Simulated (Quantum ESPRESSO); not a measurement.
# CuPd (Skaergaardite): which magnetic order is lowest, part 2 of 3

Aim: find out which collinear order of CuPd (Skaergaardite) costs least.

Quantum ESPRESSO 7.5; PBE; plane waves with GBRV 1.5 PBE potentials, no spin-orbit coupling.

So far: The structure; Run 1 (ferro ++).

The database entry behind the starting cell differs from later determinations by our own check (about 0.35 % long), so it need not match the best structure at ambient conditions.

### 3. Run 2 (antiferro q=(0,0,1/2) +−+−)

This order needs a doubled cell of 4 atoms. The wavevector q is in fractions of the reciprocal vectors of the crystal's primitive cell, as the cells of these inputs are built from it; moments change sign between cells as cos(2π q·R).

pw.in reads:

```
&CONTROL
  calculation = 'scf'
  prefix = 'pwscf'
  outdir = './tmp'
  pseudo_dir = './pseudo'
  disk_io = 'nowf'
/
&SYSTEM
  ibrav = 0
  celldm(1) = 8
  nat = 4
  ntyp = 4
  ecutwfc = 40
  ecutrho = 280
  nbnd = 45
  occupations = 'smearing'
  smearing = 'fd'
  degauss = 0.00367493
  nspin = 2
  starting_magnetization(1) = 0.0263
  starting_magnetization(2) = -0.0263
  starting_magnetization(3) = 0.0375
  starting_magnetization(4) = -0.0375
/
&ELECTRONS
  conv_thr = 8d-09
  electron_maxstep = 150
  mixing_beta = 0.3
/
ATOMIC_SPECIES
Cu1    63.5460 cu_pbe_v1.2.uspp.F.UPF
Cu2    63.5460 cu_pbe_v1.2.uspp.F.UPF
Pd1   106.4200 pd_pbe_v1.4.uspp.F.UPF
Pd2   106.4200 pd_pbe_v1.4.uspp.F.UPF
CELL_PARAMETERS alat
   0.7058127075477    0.0000000000000    0.0000000000000
   0.0000000000000    0.7058127075477    0.0000000000000
   0.0000000000000    0.0000000000000    1.4116254150955
ATOMIC_POSITIONS crystal
Cu1     0.0000000000    0.0000000000    0.0000000000
Cu2     0.0000000000    0.0000000000    0.5000000000
Pd1     0.5000000000    0.5000000000    0.2500000000
Pd2     0.5000000000    0.5000000000    0.7500000000
K_POINTS automatic
10 10 5 0 0 0
```

Started as:

```
$ OMP_NUM_THREADS=1 mpirun -n 4 pw.x -nk 4 -in pw.in > pw.out
```

What it wrote:

```text
[banner, memory and clock lines left out]
Program PWSCF v.7.5 starts

     Message from routine setup:
     using ibrav=0 with symmetry is DISCOURAGED, use correct ibrav instead

     bravais-lattice index     =            0
     lattice parameter (alat)  =       8.0000  a.u.
     unit-cell volume          =     360.0546 (a.u.)^3
     number of atoms/cell      =            4
     number of atomic types    =            4
     number of electrons       =        70.00
     number of Kohn-Sham states=           45
     kinetic-energy cutoff     =      40.0000  Ry
     charge density cutoff     =     280.0000  Ry
     scf convergence threshold =      8.0E-09
     mixing beta               =       0.3000
     number of iterations used =            8  plain     mixing
     Exchange-correlation=  SLA  PW   PBX  PBC
                           (   1   4   3   4   0   0   0)

     celldm(1)=   8.000000  celldm(2)=   0.000000  celldm(3)=   0.000000
     celldm(4)=   0.000000  celldm(5)=   0.000000  celldm(6)=   0.000000

     crystal axes: (cart. coord. in units of alat)
               a(1) = (   0.705813   0.000000   0.000000 )
               a(2) = (   0.000000   0.705813   0.000000 )
               a(3) = (   0.000000   0.000000   1.411625 )

     reciprocal axes: (cart. coord. in units 2 pi/alat)
               b(1) = (  1.416806  0.000000  0.000000 )
               b(2) = (  0.000000  1.416806  0.000000 )
               b(3) = (  0.000000  0.000000  0.708403 )

     PseudoPot. # 1 for Cu read from file:
     cu_pbe_v1.2.uspp.F.UPF
     Pseudo is Ultrasoft + core correction, Zval = 19.0

     PseudoPot. # 2 for Cu read from file:
     cu_pbe_v1.2.uspp.F.UPF
     Pseudo is Ultrasoft + core correction, Zval = 19.0

     PseudoPot. # 3 for Pd read from file:
     pd_pbe_v1.4.uspp.F.UPF
     Pseudo is Ultrasoft + core correction, Zval = 16.0

     PseudoPot. # 4 for Pd read from file:
     pd_pbe_v1.4.uspp.F.UPF
     Pseudo is Ultrasoft + core correction, Zval = 16.0

     atomic species   valence    mass     pseudopotential
     Cu1              19.00    63.54600     Cu( 1.00)
     Cu2              19.00    63.54600     Cu( 1.00)
     Pd1              16.00   106.42000     Pd( 1.00)
     Pd2              16.00   106.42000     Pd( 1.00)

     Starting magnetic structure
     atomic species   magnetization
     Cu1             0.026
     Cu2            -0.026
     Pd1             0.037
     Pd2            -0.037

      8 Sym. Ops. (no inversion) found

   Cartesian axes

     site n.     atom                  positions (alat units)
         1        Cu1    tau(   1) = (   0.0000000   0.0000000   0.0000000  )
         2        Cu2    tau(   2) = (   0.0000000   0.0000000   0.7058127  )
         3        Pd1    tau(   3) = (   0.3529064   0.3529064   0.3529064  )
         4        Pd2    tau(   4) = (   0.3529064   0.3529064   1.0587191  )

     number of k points=    63  Fermi-Dirac smearing, width (Ry)=  0.0037
                       cart. coord. in units 2pi/alat
        k(    1) = (   0.0000000   0.0000000   0.0000000), wk =   0.0020000
        k(    2) = (   0.0000000   0.0000000   0.1416806), wk =   0.0040000
        k(    3) = (   0.0000000   0.0000000   0.2833613), wk =   0.0040000
        k(    4) = (   0.0000000   0.1416806   0.0000000), wk =   0.0080000
        k(    5) = (   0.0000000   0.1416806   0.1416806), wk =   0.0160000
        [... 58 further k-points ...]

     Dense  grid:    28433 G-vectors     FFT dimensions: (  32,  32,  64)

     Smooth grid:    12313 G-vectors     FFT dimensions: (  24,  24,  45)

     Generating pointlists ...
     new r_m :   0.2521 (alat units)  2.0171 (a.u.) for type    1
     new r_m :   0.2521 (alat units)  2.0171 (a.u.) for type    2
     new r_m :   0.2521 (alat units)  2.0171 (a.u.) for type    3
     new r_m :   0.2521 (alat units)  2.0171 (a.u.) for type    4

     Initial potential from superposition of free atoms

     starting charge      67.0000, renormalised to      70.0000

     negative rho (up, down):  8.303E-02 8.303E-02
     Starting wfcs are   50 randomized atomic wfcs

     Self-consistent Calculation

     iteration #  1     ecut=    40.00 Ry     beta= 0.30
     Davidson diagonalization with overlap
     ethr =  1.00E-02,  avg # of iterations =  4.0

     negative rho (up, down):  8.158E-02 8.158E-02

     total energy              =   -1203.40656181 Ry
     estimated scf accuracy    <       8.61953116 Ry

     total magnetization       =    -0.00 Bohr mag/cell
     absolute magnetization    =     0.65 Bohr mag/cell

     iteration #  2     ecut=    40.00 Ry     beta= 0.30
     Davidson diagonalization with overlap
     ethr =  1.00E-02,  avg # of iterations =  2.0

     negative rho (up, down):  8.238E-02 8.238E-02

     total energy              =   -1204.58299834 Ry
     estimated scf accuracy    <       1.29879990 Ry

     total magnetization       =    -0.00 Bohr mag/cell
     absolute magnetization    =     0.55 Bohr mag/cell

     [... further iterations left out ...]

     iteration # 15     ecut=    40.00 Ry     beta= 0.30
     Davidson diagonalization with overlap
     ethr =  7.87E-11,  avg # of iterations =  2.3

     negative rho (up, down):  8.283E-02 8.283E-02

     total energy              =   -1205.00583194 Ry
     estimated scf accuracy    <       0.00000011 Ry

     total magnetization       =     0.00 Bohr mag/cell
     absolute magnetization    =     0.00 Bohr mag/cell

     iteration # 16     ecut=    40.00 Ry     beta= 0.30
     Davidson diagonalization with overlap
     ethr =  7.87E-11,  avg # of iterations =  2.0

     negative rho (up, down):  8.283E-02 8.283E-02

     Magnetic moment per site  (integrated on atomic sphere of radius R)
     atom   1 (R=0.252)  charge= 17.8604  magn= -0.0000
     atom   2 (R=0.252)  charge= 17.8604  magn=  0.0000
     atom   3 (R=0.252)  charge= 14.0582  magn=  0.0001
     atom   4 (R=0.252)  charge= 14.0582  magn= -0.0001

     End of self-consistent calculation

     Number of k-points >= 100: set verbosity='high' to print the bands.

     the Fermi energy is    17.1069 ev

!    total energy              =   -1205.00583197 Ry
     estimated scf accuracy    <          5.6E-09 Ry
     smearing contrib. (-TS)   =      -0.00148374 Ry
     internal energy E=F+TS    =   -1205.00434823 Ry

     The total energy is F=E-TS. E is the sum of the following terms:
     one-electron contribution =    -646.76623457 Ry
     hartree contribution      =     374.99735227 Ry
     xc contribution           =    -140.46509261 Ry
     ewald contribution        =    -792.77037332 Ry

     total magnetization       =     0.00 Bohr mag/cell
     absolute magnetization    =     0.00 Bohr mag/cell

     convergence has been achieved in  16 iterations
```

It took 31 s on 4 MPI ranks of Intel Xeon 6975P-C (Granite Rapids), shared host; peak memory 0.52 GiB.

Spin moment in the atom's sphere by atom:

```
atom  spin moment in the atom's sphere (μB)
 Cu1                                 0.0000
 Cu2                                 0.0000
 Pd3                                 0.0001
 Pd4                                -0.0001
```

Read from the output:

| Property | Result |
| --- | --- |
| smearing term TS | 0.02019 eV |
| magnetization | 0 μB |
| absolute magnetization | 0 μB |
| final state | non-magnetic |

Valence density in the ac plane at fractional y = 0.000, with atoms of Cu within 0.2 Å of it. It is the smooth field of the valence electrons, not physical close to the nuclei.

Ten steps, logarithmic in the rise over the least value, from '_' (0 e/Å³) to '@' (77 e/Å³), each cell a mean:
```
%%%%**--..______________..--**%%
**++--::__________________::--++
::::..______________________..::
________________________________
________________________________
________________________________
________________________________
________________________________
......______________________....
++==--..__________________..--==
%%##++--..______________..--++##
@@@@**==..______________..==**@@
%%%%**--..______________..--**%%
**++--::__________________::--++
::::..______________________..::
________________________________
________________________________
________________________________
________________________________
________________________________
......______________________....
++==--..__________________..--==
%%##++--..______________..--++##
@@@@**==..______________..==**@@
```
Columns run along a (3.0 Å), rows up along c (6.0 Å). Atoms in or near the plane, at fractional coordinates: Cu at (0.00, 0.00), Cu at (0.00, 0.50).

### 4. Start 3: antiferro q=(1/2,1/2,1/2) +−+−

This order needs a doubled cell of 4 atoms.

Edit pw.in of step 3 so:

```diff
@@ -35,11 +35,11 @@
 CELL_PARAMETERS alat
-   0.7058127075477    0.0000000000000    0.0000000000000
-   0.0000000000000    0.7058127075477    0.0000000000000
-   0.0000000000000    0.0000000000000    1.4116254150955
+   1.4116254150955    0.0000000000000    0.0000000000000
+   0.7058127075477    0.7058127075477    0.0000000000000
+   0.7058127075477    0.0000000000000    0.7058127075477
 ATOMIC_POSITIONS crystal
 Cu1     0.0000000000    0.0000000000    0.0000000000
-Cu2     0.0000000000    0.0000000000    0.5000000000
-Pd1     0.5000000000    0.5000000000    0.2500000000
-Pd2     0.5000000000    0.5000000000    0.7500000000
+Cu2     0.5000000000    0.0000000000    0.0000000000
+Pd1     0.7500000000    0.5000000000    0.5000000000
+Pd2     0.2500000000    0.5000000000    0.5000000000
 K_POINTS automatic
-10 10 5 0 0 0
+5 10 10 0 0 0
```

What it wrote:

```text
     [... lines left out ...]
Program PWSCF v.7.5 starts
     [... lines left out ...]
     number of atoms/cell      =            4
     [... lines left out ...]
     number of electrons       =        70.00
     number of Kohn-Sham states=           45
     kinetic-energy cutoff     =      40.0000  Ry
     charge density cutoff     =     280.0000  Ry
     scf convergence threshold =      8.0E-09
     [... lines left out ...]
     24 Sym. Ops. (no inversion) found
     [... lines left out ...]
     number of k points=    28  Fermi-Dirac smearing, width (Ry)=  0.0037
     [... lines left out ...]
     iteration # 15     ecut=    40.00 Ry     beta= 0.30
     [... lines left out ...]
     Magnetic moment per site  (integrated on atomic sphere of radius R)
     atom   1 (R=0.252)  charge= 17.8597  magn=  0.0000
     atom   2 (R=0.252)  charge= 17.8597  magn=  0.0000
     atom   3 (R=0.252)  charge= 14.0576  magn= -0.0000
     atom   4 (R=0.252)  charge= 14.0576  magn=  0.0000
     [... lines left out ...]
     the Fermi energy is    17.1069 ev
!    total energy              =   -1205.00583092 Ry
     estimated scf accuracy    <          1.5E-09 Ry
     smearing contrib. (-TS)   =      -0.00148368 Ry
     [... lines left out ...]
     total magnetization       =     0.00 Bohr mag/cell
     absolute magnetization    =     0.00 Bohr mag/cell
     convergence has been achieved in  15 iterations
```

Run time: 22 s. Hardware: 4 MPI ranks; peak memory 0.5 GiB.

The spin moment in the atom's sphere vanishes on all atoms.

Numbers from this step:

| Quantity | Value |
| --- | --- |
| smearing term TS | 0.02019 eV |
| magnetization | 0 μB |
| absolute magnetization | 0 μB |
| final state | non-magnetic |

### 5. Run 4, typed as antiferro q=(0,1/2,1/2) +−+−

The cell is doubled to 4 atoms to hold this order.

Edit pw.in of step 4 so:

```diff
@@ -35,11 +35,11 @@
 CELL_PARAMETERS alat
-   1.4116254150955    0.0000000000000    0.0000000000000
-   0.7058127075477    0.7058127075477    0.0000000000000
-   0.7058127075477    0.0000000000000    0.7058127075477
+   0.7058127075477    0.0000000000000    0.0000000000000
+   0.0000000000000    1.4116254150955    0.0000000000000
+   0.0000000000000    0.7058127075477    0.7058127075477
 ATOMIC_POSITIONS crystal
 Cu1     0.0000000000    0.0000000000    0.0000000000
-Cu2     0.5000000000    0.0000000000    0.0000000000
-Pd1     0.7500000000    0.5000000000    0.5000000000
-Pd2     0.2500000000    0.5000000000    0.5000000000
+Cu2     0.0000000000    0.5000000000    0.0000000000
+Pd1     0.5000000000    0.0000000000    0.5000000000
+Pd2     0.5000000000    0.5000000000    0.5000000000
 K_POINTS automatic
-5 10 10 0 0 0
+10 5 10 0 0 0
```

What it wrote:

```text
     [... lines left out ...]
Program PWSCF v.7.5 starts
     [... lines left out ...]
     number of atoms/cell      =            4
     [... lines left out ...]
     number of electrons       =        70.00
     number of Kohn-Sham states=           45
     kinetic-energy cutoff     =      40.0000  Ry
     charge density cutoff     =     280.0000  Ry
     scf convergence threshold =      8.0E-09
     [... lines left out ...]
      8 Sym. Ops., with inversion, found
     [... lines left out ...]
     number of k points=   108  Fermi-Dirac smearing, width (Ry)=  0.0037
     [... lines left out ...]
     iteration # 15     ecut=    40.00 Ry     beta= 0.30
     [... lines left out ...]
     Magnetic moment per site  (integrated on atomic sphere of radius R)
     atom   1 (R=0.252)  charge= 17.8599  magn=  0.0000
     atom   2 (R=0.252)  charge= 17.8599  magn= -0.0000
     atom   3 (R=0.252)  charge= 14.0576  magn= -0.0001
     atom   4 (R=0.252)  charge= 14.0576  magn=  0.0001
     [... lines left out ...]
     the Fermi energy is    17.1069 ev
!    total energy              =   -1205.00583105 Ry
     estimated scf accuracy    <          5.2E-09 Ry
     smearing contrib. (-TS)   =      -0.00148371 Ry
     [... lines left out ...]
     total magnetization       =    -0.00 Bohr mag/cell
     absolute magnetization    =     0.00 Bohr mag/cell
     convergence has been achieved in  15 iterations
```

It took 56 s on 4 MPI ranks; peak memory 0.63 GiB; 3.7 min of CPU time.

Numbers from this step:

```
smearing term TS       : 0.02019 eV
magnetization          : 0 μB
absolute magnetization : 0 μB
final state            : non-magnetic
largest moment         : 0 μB
```

### 6. Run 5, typed as ferri +−

pw.in reads:

```
&CONTROL
  calculation = 'scf'
  prefix = 'pwscf'
  outdir = './tmp'
  pseudo_dir = './pseudo'
  disk_io = 'nowf'
/
&SYSTEM
  ibrav = 0
  celldm(1) = 8
  nat = 2
  ntyp = 2
  ecutwfc = 40
  ecutrho = 280
  nbnd = 25
  occupations = 'smearing'
  smearing = 'fd'
  degauss = 0.00367493
  nspin = 2
  starting_magnetization(1) = 0.0263
  starting_magnetization(2) = -0.0375
/
&ELECTRONS
  conv_thr = 4d-09
  electron_maxstep = 150
  mixing_beta = 0.3
/
ATOMIC_SPECIES
Cu     63.5460 cu_pbe_v1.2.uspp.F.UPF
Pd    106.4200 pd_pbe_v1.4.uspp.F.UPF
CELL_PARAMETERS alat
   0.7058127075477    0.0000000000000    0.0000000000000
   0.0000000000000    0.7058127075477    0.0000000000000
   0.0000000000000    0.0000000000000    0.7058127075477
ATOMIC_POSITIONS crystal
Cu      0.0000000000    0.0000000000    0.0000000000
Pd      0.5000000000    0.5000000000    0.5000000000
K_POINTS automatic
10 10 10 0 0 0
```

What it wrote:

```text
     [... lines left out ...]
Program PWSCF v.7.5 starts
     [... lines left out ...]
     number of atoms/cell      =            2
     [... lines left out ...]
     number of electrons       =        35.00
     number of Kohn-Sham states=           25
     kinetic-energy cutoff     =      40.0000  Ry
     charge density cutoff     =     280.0000  Ry
     scf convergence threshold =      4.0E-09
     [... lines left out ...]
     48 Sym. Ops., with inversion, found
     [... lines left out ...]
     number of k points=    56  Fermi-Dirac smearing, width (Ry)=  0.0037
     [... lines left out ...]
     iteration # 15     ecut=    40.00 Ry     beta= 0.30
     [... lines left out ...]
     Magnetic moment per site  (integrated on atomic sphere of radius R)
     atom   1 (R=0.252)  charge= 17.8604  magn=  0.0000
     atom   2 (R=0.252)  charge= 14.0582  magn=  0.0000
     [... lines left out ...]
     the Fermi energy is    17.1069 ev
!    total energy              =    -602.50291598 Ry
     estimated scf accuracy    <          1.2E-09 Ry
     smearing contrib. (-TS)   =      -0.00074183 Ry
     [... lines left out ...]
     total magnetization       =    -0.00 Bohr mag/cell
     absolute magnetization    =     0.00 Bohr mag/cell
     convergence has been achieved in  15 iterations
```

Wall time 7.5 s (4 MPI ranks); peak memory 0.31 GiB; 29 s of CPU time.

Numbers from this step:

```yaml
smearing_term_ts: 0.01009 eV
magnetization: 0 μB
absolute_magnetization: 0 μB
final_state: non-magnetic
largest_moment: 0 μB
```

### 7. Run 6, typed as no spin polarisation

Edit pw.in of step 6 so:

```diff
@@ -18,5 +18,2 @@
   degauss = 0.00367493
-  nspin = 2
-  starting_magnetization(1) = 0.0263
-  starting_magnetization(2) = -0.0375
 /
```

What it wrote:

```text
     [... lines left out ...]
Program PWSCF v.7.5 starts
     [... lines left out ...]
     number of atoms/cell      =            2
     [... lines left out ...]
     number of electrons       =        35.00
     number of Kohn-Sham states=           25
     kinetic-energy cutoff     =      40.0000  Ry
     charge density cutoff     =     280.0000  Ry
     scf convergence threshold =      4.0E-09
     [... lines left out ...]
     48 Sym. Ops., with inversion, found
     [... lines left out ...]
     number of k points=    56  Fermi-Dirac smearing, width (Ry)=  0.0037
     [... lines left out ...]
     iteration # 11     ecut=    40.00 Ry     beta= 0.30
     [... lines left out ...]
     the Fermi energy is    17.1069 ev
!    total energy              =    -602.50292003 Ry
     estimated scf accuracy    <          9.2E-10 Ry
     smearing contrib. (-TS)   =      -0.00074182 Ry
     [... lines left out ...]
     convergence has been achieved in  11 iterations
```

The job ended after 3.8 s (4 MPI ranks; peak memory 0.28 GiB; 14 s of CPU time).

Numbers from this step:

- smearing term TS: 0.01009 eV
- final state: non-magnetic (no spin polarisation)

(Continued in part 3 of 3.)

[Logs and program files are shortened in this print: banners, set-up blocks, solver, clock and traceback lines can be left out without a mark of their own.]

[Logs are printed without paths, hosts, clocks, repeated set-up lines and the standing remarks that a program may print on its own settings, such as how far it seeks lower states.]

[Hosts, paths, dates, database ids (printed as entryN), source tags and the programs' standing remarks are cut or masked in the printed files.]

[Where a cell is said to come from a database of computed structures, the database is the Materials Project.]
